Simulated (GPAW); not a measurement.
**Energy-loss spectra of Cu3N at finite momentum**

What would EELS show for Cu3N at finite q? The cell comes from an older database entry, whose edges can differ from later determinations, mostly by under a per cent.

Calculated with GPAW 26.7.0; DFT, PBE, plane-wave PAW (GPAW data sets), scalar-relativistic, RPA, finite momentum transfer.

The database entry behind the starting cell differs from later determinations by our own check (0.1 to 0.3 % short, probably kX units), so it need not match the best structure at ambient conditions.

### Step 1. Set-up

Symmetry: Pm-3m, No. 221, cubic system. Conventional cell: a = 3.807 Å, b = 3.807 Å, c = 3.807 Å, α = 90.00°, β = 90.00°, γ = 90.00°. Cu has 2 N at 1.90 Å nearest. Nearest to N lie 6 Cu at 1.90 Å. Farther neighbours and most contacts between anions are not listed.

As a file:

```xyz
4
Lattice="3.8070 0.0000 0.0000 0.0000 3.8070 0.0000 0.0000 0.0000 3.8070" Properties=species:S:1:pos:R:3 pbc="T T T"
Cu    0.0000    0.0000    1.9035
Cu    0.0000    1.9035    0.0000
Cu    1.9035    0.0000    0.0000
N     0.0000    0.0000    0.0000
```

### Step 2. Bands for the response

The response needs many more empty bands than the density does.

This step: DFT, PBE, plane-wave PAW (GPAW data sets), scalar-relativistic, bands at fixed density (GPAW 26.7.0).

nscf.py reads:

```python
from ase.dft.bandgap import bandgap
from gpaw import GPAW, FermiDirac

calc = GPAW('gs.gpw').fixed_density(kpts={'size': (8, 8, 8), 'gamma': True}, nbands=66, convergence={'bands': 60},
                                    occupations=FermiDirac(0.001), txt='nscf.txt')
print('gap (eV)', bandgap(calc, output=None)[0])
print('direct gap (eV)', bandgap(calc, direct=True, output=None)[0])
print('top band over the Fermi level (eV)', min(calc.get_eigenvalues(kpt=k)[59] for k in range(len(calc.get_ibz_k_points()))) - calc.get_fermi_level())
calc.write('full.gpw', mode='all')
```

On the command line:

```console
$ OMP_NUM_THREADS=1 python nscf.py
```

Numbers of over 12 decimals in the logs are rounded to 6 here.

Output:

```text
Diagonalizing LCAO Hamiltonian
Converting LCAO to pw mode
convergence criteria:
- Maximum integral of absolute [eigenst]ate change: 4e-08 eV^2 / valence electron
maximum number of iterations: 150

SCF iterations
|iter     |      energy | eigst |  dens |
|iter:   1||             | +3.39 |       |
|iter:   2||             | +2.15 |       |
|iter:   3||             | +0.81 |       |
[...]
|iter:  25||             | -7.17 |       |
|iter:  26||             | -7.23 |       |
|iter:  27||             | -7.56c|       |
SCF steps: 27
  __  _  _
 | _ |_)|_||  |
 |__||  | ||/\| - 26.7.0

Versions:
  Python: 3.12.14
  ASE:    3.29.0
  Numpy:  2.5.5
  Scipy:  1.18.1
  Libxc:  7.0.0

Input parameters:
  mode=PW(ecut=500.0),
  convergence={'bands': 60},
  gpts=array([20, 20, 20]),
  kpts=MonkhorstPack(size=(8, 8, 8), gamma=True),
  maxiter=150,
  nbands=66,
  occupations=Occupations(name='fermi-dirac', width=0.001, fixmagmom=False),
  parallel={},
  xc=XC(name='PBE')

--- standard output ---
gap (eV) 0.166211
direct gap (eV) 0.706790
top band over the Fermi level (eV) 39.617521
```

Run time: 94 s. Hardware: 1 thread of Arm Neoverse V1, shared host; peak memory 0.21 GiB.

Numbers from this step:

| Quantity | Value |
| --- | --- |
| gap on the k-mesh | 0.1662 eV |
| direct gap on the mesh | 0.7068 eV |

### Step 3. Loss at finite momentum

At finite momentum transfer the loss function −Im 1/ε shows plasmons and single-particle transitions.

This step: DFT, PBE, plane-wave PAW (GPAW data sets), scalar-relativistic, RPA, finite momentum transfer (GPAW 26.7.0).

eels.py reads:

```python
import numpy as np
from gpaw.response.df import DielectricFunction

df = DielectricFunction('full.gpw', frequencies={'type': 'nonlinear', 'domega0': 0.03, 'omega2': 8},
                        ecut=50,
                        eta=0.15,
                        nbands=60,
                        txt='df.txt')
for i, q_c in enumerate([[0.1250000000, 0.0000000000, 0.0000000000], [0.2500000000, 0.0000000000, 0.0000000000], [0.3750000000, 0.0000000000, 0.0000000000]]):
    df.get_eels_spectrum(xc='RPA', q_c=np.array(q_c), filename=f'eels_{i}.csv')
```

On the command line:

```console
$ OMP_NUM_THREADS=1 python eels.py
```

Output:

```text
Using integrator: PointIntegrator
NonLinearFrequencyDescriptor(from 0.000 to 61.537 eV, 491 points)
Nonperiodic BCs:  [False False False]
Using integrator: PointIntegrator
NonLinearFrequencyDescriptor(from 0.000 to 61.537 eV, 491 points)
Nonperiodic BCs:  [False False False]

Calculating chi0 body with:
    Ground state adapter containing:
    Number of spins: 1
    Number of kpoints: 512
    Number of irreducible kpoints: 35
    Number of completely occupied states: 19
    Number of partially occupied states: 19

    Linear response parametrization:
    q_c: [0.125, 0.0, 0.0]
    Number of frequency points: 491
    Planewave cutoff: 50.0
    Number of bands: 60
    Number of planewaves: 41
    Broadening (eta): 0.15

Integrating chi0 body.

Symmetries of q_c:
    Direct symmetries (Uq -> q): 8
    Indirect symmetries (TUq -> q): 0
In total 8 allowed symmetries.

120 groups of equivalent kpoints. 76.5625% reduction.

Integral kind: spectral function
```

It took 33 s on 1 thread; peak memory 0.28 GiB.

Read-outs, printed or worked out from the files:

```
centre of weight of the strongest loss peak in the window : 15.63 eV
```

The momentum lies along (1.00, 0.00, 0.00); sum at mesh points, not converged in k. Table of loss function −Im 1/ε(q,E) by energy loss; read off at these points:

| energy loss (eV) | q = 0.21 Å⁻¹ | q = 0.41 Å⁻¹ | q = 0.62 Å⁻¹ |
| --- | --- | --- | --- |
| 0.0 | 0 | 0 | 0 |
| 1.0 | 0.00554 | 0.00329 | 0.00253 |
| 2.0 | 0.0475 | 0.0208 | 0.0125 |
| 3.0 | 0.111 | 0.0736 | 0.0511 |
| 4.0 | 0.162 | 0.162 | 0.116 |
| 5.0 | 0.184 | 0.178 | 0.182 |
| 6.0 | 0.188 | 0.209 | 0.199 |
| 7.0 | 0.258 | 0.262 | 0.255 |
| 8.0 | 0.320 | 0.245 | 0.204 |
| 9.0 | 0.328 | 0.296 | 0.277 |
| 10.0 | 0.387 | 0.353 | 0.326 |
| 11.0 | 0.556 | 0.588 | 0.572 |
| 12.0 | 0.693 | 0.722 | 0.664 |
| 12.3 | 0.752 | 0.755 | 0.722 |
| 13.0 | 0.635 | 0.669 | 0.608 |
| 14.0 | 1.05 | 0.807 | 0.776 |
| 15.0 | 1.21 | 1.22 | 1.21 |
| 16.0 | 1.40 | 1.19 | 0.949 |
| 16.2 | 1.48 | 1.24 | 0.988 |
| 17.0 | 0.986 | 0.884 | 0.768 |
| 18.0 | 0.761 | 0.733 | 0.664 |
| 19.0 | 0.663 | 0.631 | 0.630 |
| 20.0 | 0.570 | 0.609 | 0.629 |
| 21.0 | 0.606 | 0.602 | 0.637 |
| 22.0 | 0.634 | 0.649 | 0.629 |
| 23.0 | 0.828 | 0.818 | 0.792 |
| 24.0 | 0.947 | 0.926 | 0.846 |
| 24.2 | 0.966 | 0.934 | 0.901 |
| 25.0 | 0.872 | 0.844 | 0.823 |
| 26.0 | 0.794 | 0.792 | 0.777 |
| 27.0 | 0.702 | 0.665 | 0.669 |
| 28.0 | 0.697 | 0.675 | 0.667 |
| 29.0 | 0.653 | 0.668 | 0.647 |
| 30.0 | 0.615 | 0.604 | 0.595 |
| 31.0 | 0.548 | 0.535 | 0.516 |
| 32.0 | 0.578 | 0.593 | 0.571 |
| 33.0 | 0.597 | 0.609 | 0.604 |
| 34.0 | 0.583 | 0.581 | 0.581 |
| 35.0 | 0.546 | 0.581 | 0.593 |
| 36.0 | 0.540 | 0.519 | 0.518 |

The most distinct maxima of the loss function −Im 1/ε(q,E) (q = 0.21 Å⁻¹) lie at 16.2 and 24.2 eV, the highest at 16.2 eV.

### Step 4. Results

| Item | Value |
| --- | --- |
| centre of weight of the strongest loss peak in the window (loss at finite momentum, q = 0.21 per Å) | 15.6 eV |

**Reading.** At q = 0.21 Å⁻¹ the loss function has distinct maxima near 14.0 eV, 15.2 eV, 16.3 eV and 24.1 eV. Heights and fine structure depend on the k-mesh and the broadening typed. The window ends at 36 eV, and stronger loss can lie above it. Excitons are missing, and the PBE gap sets the onset of loss too low as a rule.

[Machine, clock and banner lines and Python warnings are left out of the logs.]

[Logs are printed without paths, hosts, clocks, repeated set-up lines and the standing remarks that a program may print on its own settings, such as how far it seeks lower states.]

[Hosts, paths, dates, database ids (printed as entryN), source tags and the programs' standing remarks are cut or masked in the printed files.]
